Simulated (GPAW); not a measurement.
## AgI (Iodargyrite): second-harmonic generation and kin

Aim: the second-order susceptibility of AgI (Iodargyrite), which has no centre of inversion. The cell comes from an older database entry, whose edges can differ from later determinations, mostly by under a per cent.

Program: GPAW 26.7.0. Level of theory: DFT, LDA, plane-wave PAW (GPAW data sets), scalar-relativistic, independent-particle second-harmonic generation. Results are calculated unless marked as measured.

This is a report of a sequence of runs, with most program output left out.

The database entry behind the starting cell is an old determination (1935), so it need not match the best structure at ambient conditions.

### 1. The structure

It takes space group P6_3mc (No. 186, hexagonal). Conventional cell: a = 4.590 Å, b = 4.590 Å, c = 7.520 Å, α = 90.00°, β = 90.00°, γ = 120.00°. Nearest to I lie 4 Ag at 2.78 to 2.82 Å. Nearest to Ag lie 4 I at 2.78 to 2.82 Å. Farther neighbours and most contacts between anions are not listed.

### 2. Ground state

First the ground state: is it a metal or has it a gap?

This step: DFT, LDA, plane-wave PAW (GPAW data sets), scalar-relativistic, ground state (GPAW 26.7.0).

Input file gs.py:

```python
from ase import Atoms
from ase.dft.bandgap import bandgap
from gpaw import GPAW, PW, FermiDirac

atoms = Atoms(['I', 'I', 'Ag', 'Ag'],
              cell=[[4.590000000017, 0.000000000000, 0.000000000000],
                    [-2.295000000008, 3.975056603385, 0.000000000000],
                    [0.000000000000, 0.000000000000, 7.520000000000]],
              scaled_positions=[[0.333333333333, 0.666666666667, 0.500000000000],
                                [0.666666666667, 0.333333333333, 0.000000000000],
                                [0.333333333333, 0.666666666667, 0.130000000000],
                                [0.666666666667, 0.333333333333, 0.630000000000]],
              pbc=[True, True, True])
atoms.calc = GPAW(mode=PW(400), xc='LDA', kpts={'size': (6, 6, 3), 'gamma': True},
                  occupations=FermiDirac(0.05), maxiter=150, txt='gs.txt')
print('energy (eV)', atoms.get_potential_energy())
print('Fermi level (eV)', atoms.calc.get_fermi_level())
print('valence electrons', atoms.calc.get_number_of_electrons())
print('gap (eV)', bandgap(atoms.calc, output=None)[0])
print('direct gap (eV)', bandgap(atoms.calc, direct=True, output=None)[0])
atoms.calc.write('gs.gpw')
```

Launch:

```console
$ OMP_NUM_THREADS=1 python gs.py
```

Wall time 20 s (1 thread of Arm Neoverse V2, shared host); peak memory 0.18 GiB.

Read-outs, printed or worked out from the files:

| Property | Result |
| --- | --- |
| energy | -12.26 eV |
| Fermi energy | 3.268 eV |
| gap on the k-mesh | 1.088 eV |
| direct gap on the mesh | 1.088 eV |
| electrons | 48 |

There is a gap, 1.09 eV on this mesh (points off the mesh can give less).

### 3. Momentum matrix elements

First the matrix elements, on the mesh without point-group folding.

This step: DFT, LDA, plane-wave PAW (GPAW data sets), scalar-relativistic, bands at fixed density, momentum matrix elements (GPAW 26.7.0).

Input file nlo.py:

```python
from ase.dft.bandgap import bandgap
from gpaw import GPAW, FermiDirac
from gpaw.nlopt.matrixel import make_nlodata

calc = GPAW('gs.gpw').fixed_density(kpts={'size': (6, 6, 4), 'gamma': False}, nbands=46, convergence={'bands': 40},
                                    occupations=FermiDirac(0.001), symmetry={'point_group': False, 'time_reversal': True}, txt='nlo.txt')
print('gap (eV)', bandgap(calc, output=None)[0])
print('direct gap (eV)', bandgap(calc, direct=True, output=None)[0])
print('top band over the Fermi level (eV)', min(calc.get_eigenvalues(kpt=k)[39] for k in range(len(calc.get_ibz_k_points()))) - calc.get_fermi_level())
calc.write('nlo.gpw', mode='all')
make_nlodata('nlo.gpw', ni=0, nf=40).write('mml.npz')
```

Launch:

```console
$ OMP_NUM_THREADS=1 python nlo.py
```

Wall time 2.4 min (1 thread); peak memory 0.36 GiB.

This step gave:

| Item | Value |
| --- | --- |
| direct gap on the mesh | 1.688 eV |

### 4. Second-harmonic generation

The second-order response, which needs sums over three bands.

This step: DFT, LDA, plane-wave PAW (GPAW data sets), scalar-relativistic, independent-particle second-harmonic generation (GPAW 26.7.0).

Input file shg.py:

```python
import numpy as np
from gpaw.mpi import world
from gpaw.nlopt.basic import NLOData
from gpaw.nlopt.shg import get_shg

nlodata = NLOData.load('mml.npz', comm=world)
w = np.linspace(0.05, 6, 121)
for pol in ['xxz', 'zxx', 'zzz']:
    x = get_shg(nlodata, freqs=w, eta=0.1, pol=pol, eshift=1.0, gauge='lg', out_name=f'shg_{pol}.npy')
    np.savetxt(f'shg_{pol}.txt', np.c_[w, x[1].real * 1e12, x[1].imag * 1e12], fmt='%.5g', header='eV, Re and Im chi(2) in pm/V')
```

Launch:

```console
$ OMP_NUM_THREADS=1 python shg.py
```

Elapsed: 60 s, on 1 thread; peak memory 0.1 GiB.

Numbers from this step:

| Item | Value |
| --- | --- |
| largest chi(2) component at low energy | 9.929 pm/V |
| largest chi(2) at a resonance | 282.2 pm/V |

Sum at mesh points, not converged in k. The |χ(2)(−2ω;ω,ω)| by pump photon energy:

```
pump photon energy (eV)  xxz (pm/V)  zxx (pm/V)  zzz (pm/V)
                    0.2        5.66        5.64        10.0
                    0.4        5.88        5.73        10.2
                    0.6        6.28        5.87        10.7
                    0.8        6.95        5.94        11.3
                    1.0        8.07        5.64        12.4
                    1.2        10.2        6.47        14.2
                    1.4        10.8        41.0        6.60
                    1.6        11.7        28.3        26.7
                    1.8        18.3        26.8        27.1
                    2.0        19.4        30.0        56.3
                    2.2        18.1        22.2        79.9
                    2.4        21.9        6.55         137
                    2.6        18.0        74.0         120
                    2.8        16.6        43.3        92.1
                    3.0        27.2        40.9         136
                    3.2        18.8        32.8         259
                    3.4        41.4        46.6         141
                    3.6        46.4        93.2         132
                    3.8        53.5        55.9         103
                    4.0        66.6        62.4         133
                    4.2        83.4        21.6        51.0
                    4.4         144        13.2         238
                    4.6        37.5        33.3        84.4
                    4.8        44.7        40.1         199
                    5.0        22.7        11.6         169
                    5.2        4.96        18.3        43.5
                    5.4        7.88        27.5        29.3
                    5.6        33.6        8.43        49.0
                    5.8        27.5        19.8        28.8
                    6.0        10.5        20.8        7.09
```

### 5. Shift current

The shift current is the intrinsic part of the bulk photovoltaic effect.

This step: DFT, LDA, plane-wave PAW (GPAW data sets), scalar-relativistic, independent-particle shift current (GPAW 26.7.0).

Input file shift.py:

```python
import numpy as np
from ase.units import Ha
from gpaw.mpi import world
from gpaw.nlopt.basic import NLOData
from gpaw.nlopt.shift import get_shift

nlodata = NLOData.load('mml.npz', comm=world)
w = np.linspace(0.0, 8, 121)
for pol in ['xxz', 'zxx', 'zzz']:
    x = get_shift(nlodata, freqs=w, eta=0.2, pol=pol, eshift=1.0 / Ha, Etol=0.01, out_name=f'shift_{pol}.npy')
    np.savetxt(f'shift_{pol}.txt', np.c_[w, x[1].real * 1e6], fmt='%.5g', header='eV, sigma in uA/V^2')
```

Launch:

```console
$ OMP_NUM_THREADS=1 python shift.py
```

Elapsed: 1.5 s, on 1 thread; peak memory 0.1 GiB.

Read-outs, printed or worked out from the files:

| Property | Result |
| --- | --- |
| largest shift conductivity in size | 33.31 uA/V² |

Sum at mesh points, not converged in k. The shift-current conductivity by photon energy; values in uA/V²:

| photon energy (eV) | xxz | zxx | zzz |
| --- | --- | --- | --- |
| 0.0 | 0 | 0 | 0 |
| 0.2 | -0.00630 | 0.00612 | -0.0221 |
| 0.4 | -0.0128 | 0.0123 | -0.0446 |
| 0.6 | -0.0197 | 0.0188 | -0.0679 |
| 0.8 | -0.0274 | 0.0256 | -0.0924 |
| 1.0 | -0.0360 | 0.0330 | -0.119 |
| 1.2 | -0.0462 | 0.0410 | -0.148 |
| 1.4 | -0.0585 | 0.0502 | -0.181 |
| 1.6 | -0.0742 | 0.0608 | -0.219 |
| 1.8 | -0.0952 | 0.0736 | -0.266 |
| 2.0 | -0.126 | 0.0903 | -0.330 |
| 2.2 | -0.176 | 0.114 | -0.427 |
| 2.4 | -0.277 | 0.157 | -0.617 |
| 2.6 | -0.541 | 0.250 | -1.10 |
| 2.8 | -0.832 | 0.319 | -1.53 |
| 3.0 | -0.649 | 0.311 | -1.03 |
| 3.2 | -0.768 | 0.445 | -0.839 |
| 3.4 | -0.666 | 0.509 | -0.828 |
| 3.6 | -0.779 | 0.829 | -0.843 |
| 3.8 | -1.25 | 1.37 | -0.622 |
| 4.0 | -1.58 | 1.49 | -0.819 |
| 4.2 | -2.73 | 1.57 | -2.46 |
| 4.4 | -5.61 | 1.67 | -4.51 |
| 4.6 | -6.92 | 1.50 | -7.15 |
| 4.8 | -12.2 | 1.18 | -14.9 |
| 5.0 | -19.3 | 3.61 | -25.0 |
| 5.2 | -13.5 | 4.56 | -23.8 |
| 5.4 | -5.32 | 3.63 | -18.4 |
| 5.6 | -3.85 | 2.30 | -17.2 |
| 5.8 | -3.16 | 3.63 | -19.7 |
| 6.0 | 0.0616 | 4.27 | -25.2 |
| 6.2 | 1.74 | 2.40 | -33.3 |
| 6.4 | 3.78 | 1.17 | -26.9 |
| 6.6 | 2.95 | 4.62 | -22.1 |
| 6.8 | 6.36 | 12.1 | -22.5 |
| 7.0 | 7.37 | 12.5 | -20.4 |
| 7.2 | 7.41 | 11.9 | -20.1 |
| 7.4 | 7.16 | 13.7 | -20.8 |
| 7.6 | 7.45 | 14.3 | -18.3 |
| 7.8 | 6.46 | 13.7 | -18.7 |
| 8.0 | 3.22 | 11.4 | -15.9 |

### 6. Scissors in SHG of 2 eV

The gap is opened by hand; the transitions move up and the static response falls.

This step: DFT, LDA, plane-wave PAW (GPAW data sets), scalar-relativistic, independent-particle second-harmonic generation (GPAW 26.7.0).

Input file shg.py:

```python
import numpy as np
from gpaw.mpi import world
from gpaw.nlopt.basic import NLOData
from gpaw.nlopt.shg import get_shg

nlodata = NLOData.load('mml.npz', comm=world)
w = np.linspace(0.05, 6, 121)
for pol in ['xxz', 'zxx']:
    x = get_shg(nlodata, freqs=w, eta=0.15, pol=pol, eshift=2.0, gauge='lg', out_name=f'shg_{pol}.npy')
    np.savetxt(f'shg_{pol}.txt', np.c_[w, x[1].real * 1e12, x[1].imag * 1e12], fmt='%.5g', header='eV, Re and Im chi(2) in pm/V')
```

Launch:

```console
$ OMP_NUM_THREADS=1 python shg.py
```

It took 40 s on 1 thread; peak memory 0.1 GiB.

Numbers from this step:

```
largest chi(2) component at low energy : 3.824 pm/V
largest chi(2) at a resonance          : 83.70 pm/V
```

Sum at mesh points, not converged in k. Table of |χ(2)(−2ω;ω,ω)| by pump photon energy:

| pump photon energy (eV) | xxz (pm/V) | zxx (pm/V) |
| --- | --- | --- |
| 0.2 | 3.61 | 3.84 |
| 0.4 | 3.69 | 3.91 |
| 0.6 | 3.84 | 4.03 |
| 0.8 | 4.07 | 4.19 |
| 1.0 | 4.40 | 4.40 |
| 1.2 | 4.88 | 4.63 |
| 1.4 | 5.59 | 4.83 |
| 1.6 | 6.71 | 5.07 |
| 1.8 | 8.22 | 11.5 |
| 2.0 | 8.55 | 23.7 |
| 2.2 | 10.9 | 17.2 |
| 2.4 | 14.7 | 22.3 |
| 2.6 | 14.0 | 17.0 |
| 2.8 | 15.0 | 13.4 |
| 3.0 | 16.2 | 25.4 |
| 3.2 | 13.0 | 39.8 |
| 3.4 | 18.8 | 32.0 |
| 3.6 | 17.6 | 24.3 |
| 3.8 | 21.7 | 39.8 |
| 4.0 | 21.3 | 41.6 |
| 4.2 | 10.4 | 38.9 |
| 4.4 | 34.4 | 12.8 |
| 4.6 | 43.4 | 15.6 |
| 4.8 | 69.8 | 20.3 |
| 5.0 | 68.0 | 23.2 |
| 5.2 | 25.0 | 23.9 |
| 5.4 | 18.4 | 16.2 |
| 5.6 | 20.2 | 21.0 |
| 5.8 | 26.1 | 17.7 |
| 6.0 | 22.9 | 6.65 |

The low-energy χ(2) zxx goes from 5.61 to 3.82 pm/V, at about the same cost with the bands' step included (this step alone took 40 s, against 60 s).

### 7. Results

```json
{"largest chi(2) component at low energy (second-harmonic generation, zzz, scissors 1 eV)": "9.93 pm/V", "largest shift conductivity in size (shift current, scissors 1 eV)": "33.3 uA/V²", "largest chi(2) component at low energy (scissors in SHG of 2 eV, zxx)": "3.82 pm/V"}
```

χ(2) at low energy, read on the largest component that both runs hold, moves in “scissors in SHG of 2 eV” (-32 %). The largest component at low energy is 9.93 pm/V with a scissors shift of 1 eV; the highest resonance of the components run reaches 282 pm/V on the program's fine grid, a height that hangs on mesh and broadening. Heights and fine structure depend on the k-mesh and the broadening typed. These are independent-particle sums without local fields or excitons; the scissors shift is typed, and χ(2) falls as the gap grows. Spin-orbit coupling is left out although heavy atoms are present. Second-order sums converge slowly in k, and this mesh is coarse, so single components can be off by a large factor.

[Machine, clock and banner lines and Python warnings are left out of the logs.]

[Logs are printed without paths, hosts, clocks, repeated set-up lines and the standing remarks that a program may print on its own settings, such as how far it seeks lower states.]

[Hosts, paths, dates, database ids (printed as entryN), source tags and the programs' standing remarks are cut or masked in the printed files.]
